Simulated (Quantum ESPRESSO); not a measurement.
# Bands by layer and vacuum level of the (100) face of LiPb (slab Li4Pb3), part 7 of 10

How far below the vacuum do the levels of the (100) face of LiPb (slab Li4Pb3) lie, and where along the normal do they sit?

Quantum ESPRESSO 7.5; DFT, PBEsol, plane waves, ultrasoft GBRV pseudopotentials, scalar-relativistic (the session's first sound run).

So far, work function, upper face (eV): step 5 (planar potential and vacuum level) 2.84.

## Step 8: With spin–orbit coupling: self-consistent run

This step: DFT, PBEsol, plane waves, norm-conserving PseudoDojo pseudopotentials, with spin-orbit coupling (Quantum ESPRESSO 7.5).

Spin–orbit coupling splits and shifts levels of heavy atoms, so the bands are solved again with spinors.

Input file scf.in:

```
&control
  calculation = 'scf'
  prefix = 'pes'
  outdir = './tmp'
  pseudo_dir = './pp'
  tprnfor = .true.
/
&system
  ibrav = 0
  nat = 7
  ntyp = 2
  ecutwfc = 74.0
  ecutrho = 296.0
  occupations = 'smearing'
  nbnd = 74
  smearing = 'fd'
  degauss = 0.00367
  noncolin = .true.
  lspinorb = .true.
/
&electrons
  conv_thr = 4.2e-08
  mixing_beta = 0.3
  electron_maxstep = 120
  mixing_mode = 'local-TF'
/
ATOMIC_SPECIES
Li 6.9400 Li.upf
Pb 207.2000 Pb.upf
CELL_PARAMETERS angstrom
 3.541842850 0.000000000 0.000000000
 0.000000000 3.541842850 0.000000000
 0.000000000 0.000000000 23.625529810
ATOMIC_POSITIONS crystal
Li 0.500000000 0.500000000 0.711493410
Pb 1.000000000 1.000000000 0.647593950
Li 0.500000000 0.500000000 0.574957960
Pb 1.000000000 1.000000000 0.500000000
Li 0.500000000 0.500000000 0.425042040
Pb 1.000000000 1.000000000 0.352406050
Li 0.500000000 0.500000000 0.288506590
K_POINTS automatic
10 10 1 0 0 0
```

Started as:

```sh
$ OMP_NUM_THREADS=1 mpirun -n 4 pw.x -nk 4 -in scf.in > scf.out
```

What it wrote:

```text
[banner, memory and clock lines left out]
Program PWSCF v.7.5 starts

          URL

     Message from routine setup:
     using ibrav=0 with symmetry is DISCOURAGED, use correct ibrav instead

     G-vector sticks info

     bravais-lattice index     =            0
     lattice parameter (alat)  =       6.6931  a.u.
     unit-cell volume          =    2000.0310 (a.u.)^3
     number of atoms/cell      =            7
     number of atomic types    =            2
     number of electrons       =        54.00
     number of Kohn-Sham states=           74
     kinetic-energy cutoff     =      74.0000  Ry
     charge density cutoff     =     296.0000  Ry
     scf convergence threshold =      4.2E-08
     mixing beta               =       0.3000
     number of iterations used =            8  local-TF  mixing
     Exchange-correlation= PBESOL
                           (   1   4  10   8   0   0   0)
     Non magnetic calculation with spin-orbit

     celldm(1)=   6.693113  celldm(2)=   0.000000  celldm(3)=   0.000000
     celldm(4)=   0.000000  celldm(5)=   0.000000  celldm(6)=   0.000000

     crystal axes: (cart. coord. in units of alat)
               a(1) = (   1.000000   0.000000   0.000000 )
               a(2) = (   0.000000   1.000000   0.000000 )
               a(3) = (   0.000000   0.000000   6.670406 )

     reciprocal axes: (cart. coord. in units 2 pi/alat)
               b(1) = (  1.000000  0.000000  0.000000 )
               b(2) = (  0.000000  1.000000  0.000000 )
               b(3) = (  0.000000  0.000000  0.149916 )

     PseudoPot. # 1 for Li read from file:
     ./pp/Li.upf
     Pseudo is Norm-conserving, Zval =  3.0
     Generated using ONCVPSP code by D. R. Hamann
     Using radial grid of 1944 points,  6 beta functions with:
                l(1) =   0
                l(2) =   0
                l(3) =   1
                l(4) =   1
                l(5) =   1
                l(6) =   1

     PseudoPot. # 2 for Pb read from file:
     ./pp/Pb.upf
     Pseudo is Norm-conserving + core correction, Zval = 14.0
     Generated using ONCVPSP code by D. R. Hamann
     Using radial grid of 1760 points, 10 beta functions with:
                l(1) =   0
                l(2) =   0
                l(3) =   1
                l(4) =   1
                l(5) =   1
                l(6) =   1
                l(7) =   2
                l(8) =   2
                l(9) =   2
               l(10) =   2

     atomic species   valence    mass     pseudopotential
     Li                3.00     6.94000     Li( 1.00)
     Pb               14.00   207.20000     Pb( 1.00)

     16 Sym. Ops., with inversion, found

   Cartesian axes

     site n.     atom                  positions (alat units)
         1        Li     tau(   1) = (   0.5000000   0.5000000   4.7459499  )
         2        Pb     tau(   2) = (   1.0000000   1.0000000   4.3197146  )
         3        Li     tau(   3) = (   0.5000000   0.5000000   3.8352030  )
         4        Pb     tau(   4) = (   1.0000000   1.0000000   3.3352030  )
         5        Li     tau(   5) = (   0.5000000   0.5000000   2.8352030  )
         6        Pb     tau(   6) = (   1.0000000   1.0000000   2.3506914  )
         7        Li     tau(   7) = (   0.5000000   0.5000000   1.9244561  )

     number of k points=    21  Fermi-Dirac smearing, width (Ry)=  0.0037
                       cart. coord. in units 2pi/alat
        k(    1) = (   0.0000000   0.0000000   0.0000000), wk =   0.0100000
        k(    2) = (   0.0000000   0.1000000   0.0000000), wk =   0.0400000
        k(    3) = (   0.0000000   0.2000000   0.0000000), wk =   0.0400000
        k(    4) = (   0.0000000   0.3000000   0.0000000), wk =   0.0400000
        k(    5) = (   0.0000000   0.4000000   0.0000000), wk =   0.0400000
        k(    6) = (   0.0000000  -0.5000000   0.0000000), wk =   0.0200000
        k(    7) = (   0.1000000   0.1000000   0.0000000), wk =   0.0400000
        k(    8) = (   0.1000000   0.2000000   0.0000000), wk =   0.0800000
        k(    9) = (   0.1000000   0.3000000   0.0000000), wk =   0.0800000
        k(   10) = (   0.1000000   0.4000000   0.0000000), wk =   0.0800000
        k(   11) = (   0.1000000  -0.5000000   0.0000000), wk =   0.0400000
        k(   12) = (   0.2000000   0.2000000   0.0000000), wk =   0.0400000
        k(   13) = (   0.2000000   0.3000000   0.0000000), wk =   0.0800000
        k(   14) = (   0.2000000   0.4000000   0.0000000), wk =   0.0800000
        k(   15) = (   0.2000000  -0.5000000   0.0000000), wk =   0.0400000
        k(   16) = (   0.3000000   0.3000000   0.0000000), wk =   0.0400000
        k(   17) = (   0.3000000   0.4000000   0.0000000), wk =   0.0800000
        k(   18) = (   0.3000000  -0.5000000   0.0000000), wk =   0.0400000
        k(   19) = (   0.4000000   0.4000000   0.0000000), wk =   0.0400000
        k(   20) = (   0.4000000  -0.5000000   0.0000000), wk =   0.0400000
        k(   21) = (  -0.5000000  -0.5000000   0.0000000), wk =   0.0100000

     Dense  grid:   171925 G-vectors     FFT dimensions: (  40,  40, 250)

     Initial potential from superposition of free atoms

     starting charge      53.9740, renormalised to      54.0000

     negative rho (up, down):  7.306E-06 0.000E+00
     Starting wfcs are   70 randomized atomic wfcs +    4 random wfcs

     per-process dynamical memory:   567.7 Mb

     Self-consistent Calculation

     iteration #  1     ecut=    74.00 Ry     beta= 0.30
     Davidson diagonalization with overlap
     ethr =  1.00E-02,  avg # of iterations =  4.5

     Threshold (ethr) on eigenvalues was too large:
     Diagonalizing with lowered threshold

     Davidson diagonalization with overlap
     ethr =  4.95E-04,  avg # of iterations =  2.4

     total energy              =    -478.15543121 Ry
     estimated scf accuracy    <       0.26656130 Ry

     iteration #  2     ecut=    74.00 Ry     beta= 0.30
     Davidson diagonalization with overlap
     ethr =  4.94E-04,  avg # of iterations =  1.6

     total energy              =    -478.08893128 Ry
     estimated scf accuracy    <       0.21616671 Ry

     iteration #  3     ecut=    74.00 Ry     beta= 0.30
     Davidson diagonalization with overlap
     ethr =  4.00E-04,  avg # of iterations =  6.1

     total energy              =    -478.10697751 Ry
     estimated scf accuracy    <       0.04835612 Ry

     iteration #  4     ecut=    74.00 Ry     beta= 0.30
     Davidson diagonalization with overlap
     ethr =  8.95E-05,  avg # of iterations =  6.0

     total energy              =    -478.10421426 Ry
     estimated scf accuracy    <       0.02838169 Ry

[...]
Davidson diagonalization with overlap
     ethr =  5.69E-06,  avg # of iterations =  8.1

     negative rho (up, down):  5.938E-03 0.000E+00

     total energy              =    -478.10282965 Ry
     estimated scf accuracy    <       0.00232865 Ry

     iteration #  9     ecut=    74.00 Ry     beta= 0.30
     Davidson diagonalization with overlap
     ethr =  4.31E-06,  avg # of iterations =  5.3

     negative rho (up, down):  2.934E-03 0.000E+00

     total energy              =    -478.10318694 Ry
     estimated scf accuracy    <       0.00092753 Ry

     iteration # 10     ecut=    74.00 Ry     beta= 0.30
     Davidson diagonalization with overlap
     ethr =  1.72E-06,  avg # of iterations =  2.4

     negative rho (up, down):  2.361E-04 0.000E+00

     total energy              =    -478.10330329 Ry
     estimated scf accuracy    <       0.00007163 Ry

     iteration # 11     ecut=    74.00 Ry     beta= 0.30
     Davidson diagonalization with overlap
     ethr =  1.33E-07,  avg # of iterations =  6.2

     negative rho (up, down):  3.263E-05 0.000E+00

     total energy              =    -478.10332391 Ry
     estimated scf accuracy    <       0.00001473 Ry

     iteration # 12     ecut=    74.00 Ry     beta= 0.30
     Davidson diagonalization with overlap
     ethr =  2.73E-08,  avg # of iterations =  2.2

     negative rho (up, down):  9.909E-05 0.000E+00

     total energy              =    -478.10333042 Ry
     estimated scf accuracy    <       0.00001589 Ry

     iteration # 13     ecut=    74.00 Ry     beta= 0.30
     Davidson diagonalization with overlap
     ethr =  2.73E-08,  avg # of iterations =  2.9

     negative rho (up, down):  4.227E-05 0.000E+00

     total energy              =    -478.10333182 Ry
     estimated scf accuracy    <       0.00000033 Ry

     iteration # 14     ecut=    74.00 Ry     beta= 0.30
     Davidson diagonalization with overlap
     ethr =  6.07E-10,  avg # of iterations =  2.2

     negative rho (up, down):  2.604E-06 0.000E+00

     total energy              =    -478.10333219 Ry
     estimated scf accuracy    <       0.00000049 Ry

     iteration # 15     ecut=    74.00 Ry     beta= 0.30
     Davidson diagonalization with overlap
     ethr =  6.07E-10,  avg # of iterations =  3.9

     total energy              =    -478.10333226 Ry
     estimated scf accuracy    <       0.00000006 Ry

     iteration # 16     ecut=    74.00 Ry     beta= 0.30
     Davidson diagonalization with overlap
     ethr =  1.04E-10,  avg # of iterations =  1.7

     End of self-consistent calculation

          k = 0.0000 0.0000 0.0000 ( 21463 PWs)   bands (ev):

   -44.0887 -44.0887 -44.0887 -44.0887 -43.5117 -43.5117 -43.5111 -43.5111
   -15.5473 -15.5473 -15.5223 -15.5223 -15.4187 -15.4187 -15.4186 -15.4186
   -15.3713 -15.3713 -15.3709 -15.3709 -13.0271 -13.0271 -12.9803 -12.9803
   -12.9071 -12.9071 -12.8981 -12.8981 -12.8792 -12.8792 -12.8213 -12.8213
   -12.8102 -12.8102 -12.7502 -12.7502 -12.7458 -12.7458  -7.7295  -7.7295
    -7.2051  -7.2051  -6.5952  -6.5952  -0.9869  -0.9869   0.3582   0.3582
     1.9747   1.9747   3.3843   3.3843   3.7993   3.7993   4.8525   4.8525
     4.8933   4.8933   5.2907   5.2907   5.4166   5.4166   5.6672   5.6672
     6.0027   6.0027   6.3593   6.3593   7.0555   7.0555   7.3918   7.3918
     8.2900   8.2917

          k = 0.0000 0.1000 0.0000 ( 21441 PWs)   bands (ev):

   -44.0886 -44.0886 -44.0886 -44.0886 -43.5116 -43.5116 -43.5110 -43.5110
   -15.5443 -15.5443 -15.5215 -15.5215 -15.4158 -15.4158 -15.4153 -15.4153
   -15.3705 -15.3705 -15.3700 -15.3700 -13.0204 -13.0204 -12.9771 -12.9771
   -12.9058 -12.9058 -12.8913 -12.8913 -12.8797 -12.8797 -12.8175 -12.8175
   -12.8059 -12.8059 -12.7561 -12.7561 -12.7516 -12.7516  -7.6308  -7.6308
    -7.1059  -7.1059  -6.4934  -6.4934  -0.8991  -0.8991   0.4485   0.4485
     2.0609   2.0609   3.4376   3.4376   3.4489   3.4489   4.2395   4.2395
[...]
8.6222   8.6222

          k = 0.0000 0.2000 0.0000 ( 21452 PWs)   bands (ev):

[...]
7.8116   7.8116

          k = 0.0000 0.3000 0.0000 ( 21486 PWs)   bands (ev):

[...]
7.4500   7.4500

          k = 0.0000 0.4000 0.0000 ( 21558 PWs)   bands (ev):

[...]
8.0395   8.0396

          k = 0.0000-0.5000 0.0000 ( 21546 PWs)   bands (ev):

[...]
8.1045   8.1045

          k = 0.1000 0.1000 0.0000 ( 21459 PWs)   bands (ev):

[...]
8.5995   8.5995

          k = 0.1000 0.2000 0.0000 ( 21460 PWs)   bands (ev):

[...]
7.9186   7.9186

          k = 0.1000 0.3000 0.0000 ( 21460 PWs)   bands (ev):

[...]
7.4687   7.4687

          k = 0.1000 0.4000 0.0000 ( 21526 PWs)   bands (ev):

[...]
7.3289   7.3289

          k = 0.1000-0.5000 0.0000 ( 21570 PWs)   bands (ev):

[...]
7.4736   7.4736

          k = 0.2000 0.2000 0.0000 ( 21461 PWs)   bands (ev):

[...]
8.1985   8.1985

          k = 0.2000 0.3000 0.0000 ( 21487 PWs)   bands (ev):

[...]
7.7292   7.7292

          k = 0.2000 0.4000 0.0000 ( 21517 PWs)   bands (ev):

[...]
7.4671   7.4671

          k = 0.2000-0.5000 0.0000 ( 21546 PWs)   bands (ev):

[...]
7.5674   7.5675

          k = 0.3000 0.3000 0.0000 ( 21509 PWs)   bands (ev):

[...]
7.5192   7.5192

          k = 0.3000 0.4000 0.0000 ( 21529 PWs)   bands (ev):

[...]
6.9144   6.9144

          k = 0.3000-0.5000 0.0000 ( 21528 PWs)   bands (ev):

[...]
6.9596   6.9596

          k = 0.4000 0.4000 0.0000 ( 21501 PWs)   bands (ev):

[...]
6.5279   6.5279

          k = 0.4000-0.5000 0.0000 ( 21486 PWs)   bands (ev):

[...]
6.3985   6.3985

          k =-0.5000-0.5000 0.0000 ( 21368 PWs)   bands (ev):

[...]
-15.5156 -15.5156 -15.4983 -15.4983 -15.3708 -15.3708 -15.3706 -15.3706
   -15.3656 -15.3656 -15.3649 -15.3649 -13.0277 -13.0277 -12.9284 -12.9284
   -12.8913 -12.8913 -12.8912 -12.8912 -12.8337 -12.8337 -12.7593 -12.7593
   -12.7399 -12.7399 -12.7083 -12.7083 -12.7064 -12.7064  -4.5043  -4.5043
    -3.9420  -3.9420  -3.3281  -3.3281  -0.5830  -0.5830  -0.0953  -0.0953
     0.2769   0.2769   0.5605   0.5605   0.8503   0.8503   1.8130   1.8130
     2.8151   2.8151   4.4199   4.4199   4.8308   4.8308   4.9130   4.9130
     5.0024   5.0024   5.2259   5.2259   5.3117   5.3117   6.1992   6.1992
     6.4019   6.7697

     the Fermi energy is     2.5687 ev

!    total energy              =    -478.10333227 Ry
     estimated scf accuracy    <          2.9E-09 Ry
     smearing contrib. (-TS)   =      -0.00119008 Ry
     internal energy E=F+TS    =    -478.10214219 Ry

     The total energy is F=E-TS. E is the sum of the following terms:
     one-electron contribution =   -1958.21961450 Ry
     hartree contribution      =     992.40359649 Ry
     xc contribution           =    -131.31883972 Ry
     ewald contribution        =     619.03271555 Ry

     convergence has been achieved in  16 iterations

     Forces acting on atoms (cartesian axes, Ry/au):

     atom    1 type  1   force =     0.00000000    0.00000000   -0.00192706
     atom    2 type  2   force =     0.00000000    0.00000000    0.00228786
     atom    3 type  1   force =     0.00000000    0.00000000    0.00062804
     atom    4 type  2   force =     0.00000000    0.00000000    0.00000000
     atom    5 type  1   force =     0.00000000    0.00000000   -0.00062804
     atom    6 type  2   force =     0.00000000    0.00000000   -0.00228786
     atom    7 type  1   force =     0.00000000    0.00000000    0.00192706

     Total force =     0.004323     Total SCF correction =     0.000202

     XML data file, charge density, pseudopotentials, collected wavefunctions

                                        0.00s GPU  (     561 calls)
```

It took 7.6 min on 4 MPI ranks of Intel Xeon Platinum 8488C (Sapphire Rapids), shared host.

This step gave:

- free energy: -6504.9272 eV
- Fermi energy: 2.569 eV

## Step 9: With spin–orbit coupling: planar potential

pp.x writes the bare plus Hartree potential and average.x takes its planar mean, whose flat part in the vacuum is the vacuum level.

Input file pp.in:

```
&inputpp
  prefix = 'pes'
  outdir = './tmp'
  filplot = 'v.dat'
  plot_num = 11
/
```

Input file average.in:

```
1
v.dat
1.0
400
3
3.779
```

Started as:

```sh
$ OMP_NUM_THREADS=1 pp.x -in pp.in > pp.out
$ OMP_NUM_THREADS=1 average.x < average.in > average.out
```

What it wrote:

```text
[banner, memory and clock lines left out]
Program POST-PROC v.7.5 starts

          URL

     ./tmp/pes.save/

     IMPORTANT: XC functional enforced from input :
     Exchange-correlation= PBESOL
                           (   1   4  10   8   0   0   0)
     Any further DFT definition will be discarded
     Please, verify this is what you really want

     G-vector sticks info

     Calling punch_plot, plot_num =  11
     Writing data to file  v.dat
     Message from routine chdens:
     namelist plot not found or invalid, exiting
```

Run time: 2.7 s. Hardware: 1 MPI rank.

Numbers from this step:

| Quantity | Value |
| --- | --- |
| work function, upper face | 2.724 eV |
| work function, lower face | 2.724 eV |

The planar mean, electrostatic potential oscillates, so the rows of the table below give means over windows of 1.06 Å about each position, cut where the curve ends. Its maxima inside the range that stand out by 2 % of the span (Å: eV): 9.5: -0.695, 10.6: -0.650, 13.1: -0.650, 14.1: -0.695. Its minima: 8.3: -11.0, 10.0: -1.60, 11.8: -11.0, 13.6: -1.60, 15.3: -11.0.

From the Fermi level. Table of planar mean, electrostatic potential by z; means over each step:

| z (Å) | planar mean, electrostatic potential (eV) |
| --- | --- |
| 0.53 | 2.72 |
| 1.59 | 2.72 |
| 2.65 | 2.72 |
| 3.71 | 2.69 |
| 4.77 | 2.51 |
| 5.83 | 1.36 |
| 6.89 | -1.66 |
| 7.95 | -7.81 |
| 9.01 | -4.69 |
| 10.07 | -1.14 |
| 11.13 | -4.77 |
| 12.19 | -7.56 |
| 13.25 | -1.18 |
| 14.31 | -2.38 |
| 15.37 | -9.23 |
| 16.43 | -2.56 |
| 17.49 | 0.505 |
| 18.55 | 2.35 |
| 19.61 | 2.67 |
| 20.67 | 2.72 |
| 21.73 | 2.72 |
| 22.79 | 2.72 |

(Continued in part 8 of 10.)

[Logs are printed without paths, hosts, clocks, repeated set-up lines and the standing remarks that a program may print on its own settings, such as how far it seeks lower states.]

[Hosts, paths, dates, database ids (printed as entryN), source tags and the programs' standing remarks are cut or masked in the printed files.]

[Maps of the electrostatic potential energy from the unnamed code leave out the sawtooth potential of an applied field or a dipole correction, so their vacuum need not be flat; work functions include it.]
